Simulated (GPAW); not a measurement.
# A GW chain in GPAW: CaF2 (Fm-3m), part 2 of 2

Aim: the G0W0 gap of CaF2 (Fm-3m) on LDA, step by step.

GPAW 26.7.0; LDA and many-body steps on it, plane waves. Known limits of the many-body steps: not at the basis limit; coarse k mesh.

So far. Step 3 (Bands along the symmetry lines): The gap is 6.897 eV, as in the run before at this level. Step 4 (Empty states on the mesh, 4×4×4 mesh, 102 bands): On this mesh the gap is 6.897 eV.

## 5. Screening and self-energy, 4×4×4 mesh, 92 bands, screening to 100 eV

G0W0 replaces the xc potential by the self-energy, built once from these orbitals. Only a window of levels is corrected, while the sums run over the empty bands that the input names.

This step: G0W0 on LDA, plane waves, PAW.

run.py reads:

```python
import json
import numpy as np
from gpaw.mpi import world
from gpaw.response.g0w0 import G0W0

gw = G0W0('full.gpw',
    filename='gw',
    kpts=[0, 5],
    bands=(10, 14),
    ecut=100,
    nbands=92,
    integrate_gamma='WS',
    ppa=True)
gw.calculate()
res = {mode: {k: v for k, v in r.items() if k != 'sigma_eskwn'}
       for mode, r in gw.all_results.items()}

if world.rank == 0:
    with open('result.json', 'w') as f:
        json.dump(res, f, default=lambda x: x.tolist())
```

Command:

```console
mpirun -n 4 gpaw python run.py
```

Numbers of over 12 decimals in the logs are rounded to 6 here.

Log:

```text
Using integrator: PointIntegrator
FrequencyGridDescriptor(from 0.000+0.000j to 0.000+27.211j eV, 2 points)
Nonperiodic BCs:  [False False False]
Using integrator: PointIntegrator
FrequencyGridDescriptor(from 0.000+0.000j to 0.000+27.211j eV, 2 points)
Nonperiodic BCs:  [False False False]
  ___  _ _ _
 |   || | | |
 | | || | | |
 |__ ||_____|
 |___|

BZ k-points: Symmetries present (total): 48

  [... matrices ...]
64 k-points: 4 x 4 x 4 Monkhorst-Pack grid + [1/8,1/8,1/8]
8 k-points in the irreducible part of the Brillouin zone
       k-points in crystal coordinates                weights
   0:     0.00000000    0.00000000    0.00000000          1/64
   1:     0.25000000    0.25000000    0.00000000          6/64
   2:     0.25000000    0.25000000    0.25000000          8/64
   3:     0.50000000    0.25000000   -0.25000000          6/64
   4:     0.50000000    0.25000000    0.25000000         12/64
   5:     0.50000000    0.50000000    0.00000000          3/64
   6:     0.50000000    0.50000000    0.25000000         24/64
   7:     0.50000000    0.50000000    0.50000000          4/64

Distributing spins, k-points and bands (1 x 2 x 4) over 4 processes
Number of blocks: 1

Quasi particle states:
k-points (IBZ indices): [0, 5]
Band range: (10, 14)
  [... matrices ...]
Computational parameters:
Plane wave cut-off: 100 eV
Number of bands: 92
Coulomb cutoff: None
Broadening: 0.1 eV

fxc modes: GW
Kernel: RPA
Using Godby-Needs plasmon-pole approximation:
  Fitting energy: i*E0, E0 = 1.000 Hartree
Summing all q:

Calculating screened Coulomb potential
No Coulomb truncation
FrequencyGridDescriptor(from 0.000+0.000j to 0.000+27.211j eV, 2 points)
Removing empty qpoint cache files...

Calculating chi0 body with:
    Ground state adapter containing:
    Number of spins: 1
    Number of kpoints: 64
    Number of irreducible kpoints: 8
    Number of completely occupied states: 12
    Number of partially occupied states: 12
    Occupied states memory: 2.53125 M / cpu

    Linear response parametrization:
    q_c: [0.0, 0.0, 0.0]
    Number of frequency points: 2
    Planewave cutoff: 100.0
    Number of bands: 92
    Number of planewaves: 89
    Broadening (eta): 1e-06
    comm.size: 4
    kncomm.size: 4
    blockcomm.size: 1

    Memory estimate of potentially large arrays:
        chi0_wGG: 0.241730 M / cpu
Integrating chi0 body.

Symmetries of q_c:
    Direct symmetries (Uq -> q): 48
    Indirect symmetries (TUq -> q): 0
In total 48 allowed symmetries.

  [... matrices ...]
8 groups of equivalent kpoints. 87.5% reduction.

Integral kind: response function
Integrating chi0 head and wings.

Symmetries of q_c:
    Direct symmetries (Uq -> q): 48
    Indirect symmetries (TUq -> q): 0
In total 48 allowed symmetries.

  [... matrices ...]
8 groups of equivalent kpoints. 87.5% reduction.

Integral kind: response function wings

Calculating chi0 body with:
    Ground state adapter containing:
    Number of spins: 1
    Number of kpoints: 64
    Number of irreducible kpoints: 8
    Number of completely occupied states: 12
    Number of partially occupied states: 12
    Occupied states memory: 2.53125 M / cpu

    Linear response parametrization:
[... the further q-points ...]

Results:
f:      Occupation numbers
eps:     KS-eigenvalues [eV]
vxc:     KS vxc [eV]
exx:     Exact exchange [eV]
sigma:   Self-energies [eV]
dsigma:  Self-energy derivatives
Z:       Renormalization factors
qp:      QP-energies [eV]

k-point 0 (0): (0.000, 0.000, 0.000)                GW
band       f     eps     vxc     exx   sigma  dsigma       Z      qp
                                                                   GW
  10   1.000   0.282 -24.016 -31.396   5.108  -0.235   0.810  -1.557
  11   1.000   0.282 -24.016 -31.396   5.108  -0.235   0.810  -1.557
  12   0.000   7.441 -11.065  -6.086  -3.194  -0.126   0.888   9.026
  13   0.000   9.557 -16.195  -7.989  -3.860  -0.149   0.870  13.340

k-point 1 (5): (0.500, 0.500, 0.000)                GW
band       f     eps     vxc     exx   sigma  dsigma       Z      qp
                                                                   GW
  10   1.000   0.179 -23.814 -31.135   5.076  -0.235   0.809  -1.638
  11   1.000   0.544 -24.455 -31.831   5.165  -0.235   0.809  -1.245
  12   0.000   8.420 -14.596  -8.038  -3.215  -0.146   0.873  11.338
  13   0.000   9.936 -17.548  -9.373  -3.795  -0.150   0.870  13.745
```

Elapsed: 24 s, on 4 MPI ranks of Arm Neoverse V1, shared host; peak memory 1.1 GiB; 96 s of CPU time.

Numbers from this step:

```yaml
g0w0_gap_on_the_points_computed: 10.27 eV
least_direct_g0w0_gap_on_the_computed_points: 10.58 eV
z_at_the_valence_top: 0.8094
z_at_the_conduction_bottom: 0.8882
starting_gap_on_the_mesh: 6.897 eV
k_of_the_valence_top: 0.5, 0.5, 0
k_of_the_conduction_bottom: 0, 0, 0
```

The gap on the mesh goes from 6.90 eV to 10.27 eV, a correction of +3.37 eV.

Limits: finite bands, cutoff and mesh; coarse k mesh. v1 is the top filled band, c1 the lowest empty one. The levels before and after the correction (eV, zero at the valence-band top of each column):

```tsv
	conduction bottom	valence top
Kohn-Sham	6.90	0.00
G0W0	10.27	0.00
```

```tsv
	level	energy (eV)
Kohn-Sham	Γ v2-v1	-0.262
Kohn-Sham	Γ c1	6.897
Kohn-Sham	Γ c2	9.013
Kohn-Sham	(0.5 0.5 0) v2	-0.366
Kohn-Sham	(0.5 0.5 0) v1	0.000
Kohn-Sham	(0.5 0.5 0) c1	7.875
Kohn-Sham	(0.5 0.5 0) c2	9.392
G0W0	Γ v2-v1	-0.311
G0W0	Γ c1	10.272
G0W0	Γ c2	14.586
G0W0	(0.5 0.5 0) v2	-0.393
G0W0	(0.5 0.5 0) v1	0.000
G0W0	(0.5 0.5 0) c1	12.583
G0W0	(0.5 0.5 0) c2	14.991
```

## 6. Where the time went

Times are wall times on 4 MPI ranks of Arm Neoverse V1, shared host, good to a factor of about two.

```tsv
step	time	share	memory (GiB)
ground state	7.5 s	15 %	0.64
bands along the symmetry lines	9.1 s	18 %	0.69
empty states on the mesh	10 s	20 %	1.2
screening and self-energy	24 s	48 %	1.1
```

## 7. Outcome

```yaml
lda_gap: 6.90 eV, indirect
g0w0_gap_on_the_mesh: 10.27 eV
gw_settings: 4×4×4 mesh, 92 bands, screening to 100 eV, Godby-Needs plasmon pole
known_limits: not at the basis limit; coarse k mesh
```

G0W0 moves the gap on the mesh from 6.90 eV to 10.27 eV (+3.37 eV), with Z of 0.81 and 0.89 at the edges. Only 2 of the mesh's irreducible points were corrected, so a valley elsewhere could overtake. The dearest step here is «screening and self-energy». Bands and cutoff are finite, so the gap is not at the basis limit. The miss can reach some tenths of an eV and take either sign; the mesh is an error of its own. These stock PAW sets were not made for GW. In the G0W0 run levels were corrected at 2 k points alone, so a gap called «on the mesh» is the least over those, and an edge elsewhere would be missed. The 4×4×4 mesh is coarse for this cell, which bears on the long-range parts of exchange and screening.

[Paths, hosts, dates, memory and timing lines, banners, echoed tables and standing remarks are left out of the program output.]

[Logs are printed without paths, hosts, clocks, repeated set-up lines and the standing remarks that a program may print on its own settings, such as how far it seeks lower states.]

[Runs of the session that timed out or met a known fault of the program may be left out.]

[Hosts, paths, dates, database ids (printed as entryN), source tags and the programs' standing remarks are cut or masked in the printed files.]
